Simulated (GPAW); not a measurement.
# AgI: what the settings do to the optical spectrum

How far do the settings move the optical read-outs of AgI? The cell comes from an older database entry, whose edges can differ from later determinations, mostly by under a per cent.

Method: DFT, LDA, plane-wave PAW (GPAW data sets), scalar-relativistic, RPA, optical limit, in GPAW 26.7.0.

The database entry behind the starting cell differs from later determinations by our own check (about 0.3 % short), so it need not match the best structure at ambient conditions.

**1. Set-up**

Symmetry: F-43m, No. 216, cubic system. The conventional cell has a = 6.473 Å, b = 6.473 Å, c = 6.473 Å, α = 90.00°, β = 90.00°, γ = 90.00°. Nearest to I lie 4 Ag at 2.80 Å. Nearest to Ag lie 4 I at 2.80 Å. Farther neighbours and most contacts between anions are not listed.

**2. Ground state**

First the ground state: is it a metal or has it a gap?

This step: DFT, LDA, plane-wave PAW (GPAW data sets), scalar-relativistic, ground state (GPAW 26.7.0).

Contents of gs.py:

```python
from ase import Atoms
from ase.dft.bandgap import bandgap
from gpaw import GPAW, PW, FermiDirac

atoms = Atoms(['I', 'Ag'],
              cell=[[0.000000000000, 3.236500000000, 3.236500000000],
                    [3.236500000000, 0.000000000000, 3.236500000000],
                    [3.236500000000, 3.236500000000, 0.000000000000]],
              scaled_positions=[[0.750000000000, 0.750000000000, 0.750000000000],
                                [0.000000000000, 0.000000000000, 0.000000000000]],
              pbc=[True, True, True])
atoms.calc = GPAW(mode=PW(500), xc='LDA', kpts={'size': (6, 6, 6), 'gamma': True},
                  occupations=FermiDirac(0.05), maxiter=150, txt='gs.txt')
print('energy (eV)', atoms.get_potential_energy())
print('Fermi level (eV)', atoms.calc.get_fermi_level())
print('valence electrons', atoms.calc.get_number_of_electrons())
print('gap (eV)', bandgap(atoms.calc, output=None)[0])
print('direct gap (eV)', bandgap(atoms.calc, direct=True, output=None)[0])
atoms.calc.write('gs.gpw')
```

The run is started by

```sh
$ OMP_NUM_THREADS=1 python gs.py
```

Numbers of over 12 decimals in the logs are rounded to 6 here.

Output:

```text
__  _  _
 | _ |_)|_||  |
 |__||  | ||/\| - 26.7.0

Versions:
  Python: 3.12.14
  ASE:    3.29.0
  Numpy:  2.5.5
  Scipy:  1.18.1
  Libxc:  7.0.0

Input parameters:
  mode=PW(ecut=500.0),
  kpts=MonkhorstPack(size=(6, 6, 6), gamma=True),
  maxiter=150,
  occupations=Occupations(name='fermi-dirac', width=0.05, fixmagmom=False),
  xc=XC(name='LDA')

Diagonalizing LCAO Hamiltonian
Converting LCAO to pw mode

[...]
|          4 |        -1.472 |     2.000 |
|          5 |        -1.472 |     2.000 |
[...]
|         14 |         8.463 |     0.000 |
|         15 |         8.463 |     0.000 |

Gap: 1.054 eV
Transition (v -> c):
  (s=0, k=0, n=11, [0.00, 0.00, 0.00]) -> (s=0, k=0, n=12, [0.00, 0.00, 0.00])
No difference between direct/indirect transitions

--- standard output ---
energy (eV) -6.187227
Fermi level (eV) 3.393835
valence electrons 24.0
gap (eV) 1.054118
direct gap (eV) 1.054118
[key lines of the parts left out:]
Converged in 8 steps
Free energy:      -6.187228
dipole moment: (-15.191883, -15.191883, -15.191883)  # |e|*Ang
```

Run time: 5.9 s. Hardware: 1 thread of Arm Neoverse V2, shared host; peak memory 0.14 GiB.

This step gave:

```
energy                 : -6.187 eV
Fermi energy           : 3.394 eV
gap on the k-mesh      : 1.054 eV
direct gap on the mesh : 1.054 eV
electrons              : 24
```

There is a gap, 1.05 eV on this mesh (points off the mesh can give less), so no carriers' term is needed.

**3. Bands for the response**

The response needs many more empty bands than the density does.

This step: DFT, LDA, plane-wave PAW (GPAW data sets), scalar-relativistic, bands at fixed density (GPAW 26.7.0).

Contents of nscf.py:

```python
from ase.dft.bandgap import bandgap
from gpaw import GPAW, FermiDirac

calc = GPAW('gs.gpw').fixed_density(kpts={'size': (10, 10, 10), 'gamma': True}, nbands=52, convergence={'bands': 46},
                                    occupations=FermiDirac(0.001), txt='nscf.txt')
print('gap (eV)', bandgap(calc, output=None)[0])
print('direct gap (eV)', bandgap(calc, direct=True, output=None)[0])
print('top band over the Fermi level (eV)', min(calc.get_eigenvalues(kpt=k)[45] for k in range(len(calc.get_ibz_k_points()))) - calc.get_fermi_level())
calc.write('full.gpw', mode='all')
```

The run is started by

```sh
$ OMP_NUM_THREADS=1 python nscf.py
```

Output:

```text
Diagonalizing LCAO Hamiltonian
Converting LCAO to pw mode
convergence criteria:
- Maximum integral of absolute [eigenst]ate change: 4e-08 eV^2 / valence electron
maximum number of iterations: 150

SCF iterations
|iter     |      energy | eigst |  dens |
|iter:   1||             | +3.63 |       |
|iter:   2||             | +2.23 |       |
|iter:   3||             | +1.19 |       |
[...]
|iter:  11||             | -6.65 |       |
|iter:  12||             | -7.35 |       |
|iter:  13||             | -7.87c|       |
SCF steps: 13
  __  _  _
 | _ |_)|_||  |
 |__||  | ||/\| - 26.7.0

Versions:
  Python: 3.12.14
  ASE:    3.29.0
  Numpy:  2.5.5
  Scipy:  1.18.1
  Libxc:  7.0.0

Input parameters:
  mode=PW(ecut=500.0),
  convergence={'bands': 46},
  gpts=array([24, 24, 24]),
  kpts=MonkhorstPack(size=(10, 10, 10), gamma=True),
  maxiter=150,
  nbands=52,
  occupations=Occupations(name='fermi-dirac', width=0.001, fixmagmom=False),
  parallel={},
  xc=XC(name='LDA')

--- standard output ---
gap (eV) 1.054118
direct gap (eV) 1.054118
top band over the Fermi level (eV) 31.695620
```

It took 74 s on 1 thread; peak memory 0.24 GiB.

**4. Dielectric function, RPA**

Local fields let the induced charge screen the field inside the cell, which as a rule lowers ε, most along directions where the density is uneven.

This step: DFT, LDA, plane-wave PAW (GPAW data sets), scalar-relativistic, RPA, optical limit (GPAW 26.7.0).

Contents of df.py:

```python
from gpaw.response.df import DielectricFunction

df = DielectricFunction('full.gpw', frequencies={'type': 'nonlinear', 'domega0': 0.03, 'omega2': 8},
                        ecut=30,
                        eta=0.1,
                        nbands=46,
                        txt='df.txt')
for direction in ['x']:
    df.get_dielectric_function(xc='RPA', direction=direction, filename=f'df_{direction}.csv')
```

The run is started by

```sh
$ OMP_NUM_THREADS=1 python df.py
```

Output:

```text
Using integrator: PointIntegrator
NonLinearFrequencyDescriptor(from 0.000 to 89.005 eV, 530 points)
Nonperiodic BCs:  [False False False]
Using integrator: PointIntegrator
NonLinearFrequencyDescriptor(from 0.000 to 89.005 eV, 530 points)
Nonperiodic BCs:  [False False False]

Calculating chi0 body with:
    Ground state adapter containing:
    Number of spins: 1
    Number of kpoints: 1000
    Number of irreducible kpoints: 47
    Number of completely occupied states: 12
    Number of partially occupied states: 12

    Linear response parametrization:
    q_c: [0.0, 0.0, 0.0]
[...]
Calculating chi0 optical extensions with:
    Ground state adapter containing:
    Number of spins: 1
    Number of kpoints: 1000
    Number of irreducible kpoints: 47
    Number of completely occupied states: 12
    Number of partially occupied states: 12

    Linear response parametrization:
    Number of frequency points: 530
    Planewave cutoff: 30.0
    Number of bands: 46
    Number of planewaves: 27
    Broadening (eta): 0.1
Integrating chi0 head and wings.

Symmetries of q_c:
    Direct symmetries (Uq -> q): 24
    Indirect symmetries (TUq -> q): 24
In total 48 allowed symmetries.

47 groups of equivalent kpoints. 95.3% reduction.

Integral kind: spectral function wings
```

The job ended after 11 s (1 thread; peak memory 0.25 GiB).

Numbers from this step:

```
electronic dielectric constant ε∞, mean over x, y and z (by symmetry where fewer were run) : 5.567
centre of weight of the strongest loss peak in the window                                  : 15.93 eV
```

The Im ε, E ∥ x has structure finer than the step of the table below, so its rows give means over 1 eV, whole bins alone (the curve runs from 0 to 29.9 eV). Peaks (eV: height): 1.6: 2.41, 3.3: 4.74, 3.7: 4.75, 4.6: 3.78, 5.2: 7.14, 6.4: 5.56.

Sum at mesh points, not converged in k; values under the direct gap are tails of Lorentzian lines. Table of Im ε, E ∥ x by photon energy; means over each step:

photon energy (eV), Im ε, E ∥ x and a bar:
```
        1       0.50 ##
        2       1.59 ########
        3       2.87 ################
        4       3.48 ####################
        5       4.69 ############################
        6       4.77 ############################
        7       5.02 ##############################
        8       3.80 ######################
        9       2.04 ###########
       10       1.85 ##########
       11       1.37 #######
       12       0.95 ####
       13       0.75 ###
       14       0.71 ###
       15       0.84 ####
       16       0.70 ###
       17       0.63 ##
       18       0.53 ##
       19       0.41 #
       20       0.46 #
       21       0.40 #
       22       0.38 #
       23       0.35 #
       24       0.31 
       25       0.28 
       26       0.28 
       27       0.27 
       28       0.28 
       29       0.25
```

**5. Local-field cutoff, 20 eV**

Local fields come from the short-wavelength part of the response; the cutoff sets how many plane waves describe it.

df.py, as its differences from that of step 4:

```diff
@@ -3,3 +3,3 @@
 df = DielectricFunction('full.gpw', frequencies={'type': 'nonlinear', 'domega0': 0.03, 'omega2': 8},
-                        ecut=30,
+                        ecut=20,
                         eta=0.1,
```

The run is started by

```sh
$ OMP_NUM_THREADS=1 python df.py
```

Output:

```text
Using integrator: PointIntegrator
NonLinearFrequencyDescriptor(from 0.000 to 89.005 eV, 530 points)
Nonperiodic BCs:  [False False False]
Using integrator: PointIntegrator
NonLinearFrequencyDescriptor(from 0.000 to 89.005 eV, 530 points)
Nonperiodic BCs:  [False False False]

Calculating chi0 body with:
    Ground state adapter containing:
    Number of spins: 1
    Number of kpoints: 1000
    Number of irreducible kpoints: 47
    Number of completely occupied states: 12
    Number of partially occupied states: 12

    Linear response parametrization:
    q_c: [0.0, 0.0, 0.0]
[...]
Calculating chi0 optical extensions with:
    Ground state adapter containing:
    Number of spins: 1
    Number of kpoints: 1000
    Number of irreducible kpoints: 47
    Number of completely occupied states: 12
    Number of partially occupied states: 12

    Linear response parametrization:
    Number of frequency points: 530
    Planewave cutoff: 20.0
    Number of bands: 46
    Number of planewaves: 15
    Broadening (eta): 0.1
Integrating chi0 head and wings.

Symmetries of q_c:
    Direct symmetries (Uq -> q): 24
    Indirect symmetries (TUq -> q): 24
In total 48 allowed symmetries.

47 groups of equivalent kpoints. 95.3% reduction.

Integral kind: spectral function wings
```

Elapsed: 11 s, on 1 thread; peak memory 0.24 GiB.

Read-outs, printed or worked out from the files:

* electronic dielectric constant ε∞, mean over x, y and z (by symmetry where fewer were run): 5.577
* centre of weight of the strongest loss peak in the window: 16.26 eV

The local-field cutoff is low, so local fields may not be converged.

The Im ε has structure finer than the step of the table below, so its rows give means over 1 eV, whole bins alone (the curve runs from 0 to 29.9 eV). Peaks (eV: height): base run 1.6: 2.41, 3.3: 4.74, 3.7: 4.75, 4.6: 3.78, 5.2: 7.14, 6.4: 5.56; local-field cutoff, 20 eV 1.6: 2.44, 3.3: 4.84, 3.7: 4.77, 4.6: 3.73, 5.2: 6.91, 6.4: 5.48.

The runs together. Table of Im ε by photon energy; means over each step:

```
photon energy (eV)  base run  local-field cutoff, 20 eV
                 1     0.499                      0.503
                 2      1.59                       1.61
                 3      2.87                       2.93
                 4      3.48                       3.47
                 5      4.69                       4.59
                 6      4.77                       4.62
                 7      5.02                       5.08
                 8      3.80                       3.79
                 9      2.04                       2.05
                10      1.85                       1.87
                11      1.37                       1.37
                12     0.948                      0.965
                13     0.751                      0.760
                14     0.706                      0.727
                15     0.836                      0.861
                16     0.698                      0.712
                17     0.632                      0.650
                18     0.533                      0.554
                19     0.413                      0.434
                20     0.456                      0.486
                21     0.403                      0.431
                22     0.383                      0.408
                23     0.354                      0.372
                24     0.306                      0.327
                25     0.283                      0.304
                26     0.285                      0.304
                27     0.272                      0.283
                28     0.276                      0.286
                29     0.250                      0.248
```

ε∞ hardly moves (5.567 to 5.577) and the centre of weight of the strongest loss peak goes from 15.9 to 16.3 eV, at about the same cost with the bands' step included (this step alone took 11 s, against 11 s).

**6. Fewer bands**

The geometry of step 4 again, with the band count changed.

How many empty bands does the window need?

Contents of df.py:

```python
from gpaw.response.df import DielectricFunction

df = DielectricFunction('full.gpw', frequencies={'type': 'nonlinear', 'domega0': 0.03, 'omega2': 8},
                        ecut=30,
                        eta=0.1,
                        nbands=23,
                        txt='df.txt')
for direction in ['x']:
    df.get_dielectric_function(xc='RPA', direction=direction, filename=f'df_{direction}.csv')
```

The run is started by

```sh
$ OMP_NUM_THREADS=1 python df.py
```

Output:

```text
Using integrator: PointIntegrator
NonLinearFrequencyDescriptor(from 0.000 to 71.584 eV, 508 points)
Nonperiodic BCs:  [False False False]
Using integrator: PointIntegrator
NonLinearFrequencyDescriptor(from 0.000 to 71.584 eV, 508 points)
Nonperiodic BCs:  [False False False]

Calculating chi0 body with:
    Ground state adapter containing:
    Number of spins: 1
    Number of kpoints: 1000
    Number of irreducible kpoints: 47
    Number of completely occupied states: 12
    Number of partially occupied states: 12

    Linear response parametrization:
    q_c: [0.0, 0.0, 0.0]
[...]
Calculating chi0 optical extensions with:
    Ground state adapter containing:
    Number of spins: 1
    Number of kpoints: 1000
    Number of irreducible kpoints: 47
    Number of completely occupied states: 12
    Number of partially occupied states: 12

    Linear response parametrization:
    Number of frequency points: 508
    Planewave cutoff: 30.0
    Number of bands: 23
    Number of planewaves: 27
    Broadening (eta): 0.1
Integrating chi0 head and wings.

Symmetries of q_c:
    Direct symmetries (Uq -> q): 24
    Indirect symmetries (TUq -> q): 24
In total 48 allowed symmetries.

47 groups of equivalent kpoints. 95.3% reduction.

Integral kind: spectral function wings
```

The job ended after 6.2 s (1 thread; peak memory 0.24 GiB).

Read-outs, printed or worked out from the files:

| Item | Value |
| --- | --- |
| electronic dielectric constant ε∞, mean over x, y and z (by symmetry where fewer were run) | 5.495 |
| main peak of Im epsilon, first axis | 5.214 eV |

The runs together. Im ε against photon energy; read off at these points:

```
photon energy (eV)  base run  fewer bands
               0.0         0            0
               1.0     0.953        0.952
               2.0      1.27         1.27
               3.0      2.51         2.50
               3.3      4.37         4.33
               3.7      4.73         4.68
               4.0      3.01         2.99
               4.6      3.72         3.68
               5.0      3.99         3.91
               5.2      7.11         6.97
               6.0      3.94         3.88
               6.4      5.54         5.38
               7.0      5.08         5.00
               8.0      4.08         4.13
               9.0      1.99         2.03
              10.0      1.67         1.75
              11.0      1.38         1.46
              12.0     0.979            -
              13.0     0.731            -
              14.0     0.666            -
              15.0     0.879            -
              16.0     0.667            -
              17.0     0.661            -
              18.0     0.531            -
              19.0     0.384            -
              20.0     0.486            -
              21.0     0.403            -
              22.0     0.380            -
              23.0     0.350            -
              24.0     0.322            -
              25.0     0.277            -
              26.0     0.285            -
              27.0     0.277            -
              28.0     0.278            -
              29.0     0.243            -
```

ε∞ goes from 5.57 to 5.50, at about the same cost with the bands' step included (this step alone took 6.2 s, against 11 s).

The most distinct maxima of the Im ε (base run) lie at 3.3, 3.7, 4.6, 5.2 and 6.4 eV, the highest at 5.22 eV. 

**7. Scissors of 2 eV**

The gap is opened by hand; the transitions move up and the static response falls.

df.py, as its differences from that of step 6:

```diff
@@ -5,3 +5,4 @@
                         eta=0.1,
-                        nbands=23,
+                        nbands=46,
+                        eshift=2,
                         txt='df.txt')
```

The run is started by

```sh
$ OMP_NUM_THREADS=1 python df.py
```

Output:

```text
Using integrator: PointIntegrator
NonLinearFrequencyDescriptor(from 0.000 to 89.005 eV, 530 points)
Nonperiodic BCs:  [False False False]
Using integrator: PointIntegrator
NonLinearFrequencyDescriptor(from 0.000 to 89.005 eV, 530 points)
Nonperiodic BCs:  [False False False]

Calculating chi0 body with:
    Ground state adapter containing:
    Number of spins: 1
    Number of kpoints: 1000
    Number of irreducible kpoints: 47
    Number of completely occupied states: 12
    Number of partially occupied states: 12

    Linear response parametrization:
    q_c: [0.0, 0.0, 0.0]
[...]
Calculating chi0 optical extensions with:
    Ground state adapter containing:
    Number of spins: 1
    Number of kpoints: 1000
    Number of irreducible kpoints: 47
    Number of completely occupied states: 12
    Number of partially occupied states: 12

    Linear response parametrization:
    Number of frequency points: 530
    Planewave cutoff: 30.0
    Number of bands: 46
    Number of planewaves: 27
    Broadening (eta): 0.1
Integrating chi0 head and wings.

Symmetries of q_c:
    Direct symmetries (Uq -> q): 24
    Indirect symmetries (TUq -> q): 24
In total 48 allowed symmetries.

47 groups of equivalent kpoints. 95.3% reduction.

Integral kind: spectral function wings
```

Wall time 11 s (1 thread); peak memory 0.25 GiB.

Read-outs, printed or worked out from the files:

```
electronic dielectric constant ε∞, mean over x, y and z (by symmetry where fewer were run) : 4.164
main peak of Im epsilon, first axis                                                        : 7.205 eV
centre of weight of the strongest loss peak in the window                                  : 18.78 eV
```

[end of part 1 of 2]

[Machine, clock and banner lines and Python warnings are left out of the logs.]

[Logs are printed without paths, hosts, clocks, repeated set-up lines and the standing remarks that a program may print on its own settings, such as how far it seeks lower states.]

[Hosts, paths, dates, database ids (printed as entryN), source tags and the programs' standing remarks are cut or masked in the printed files.]
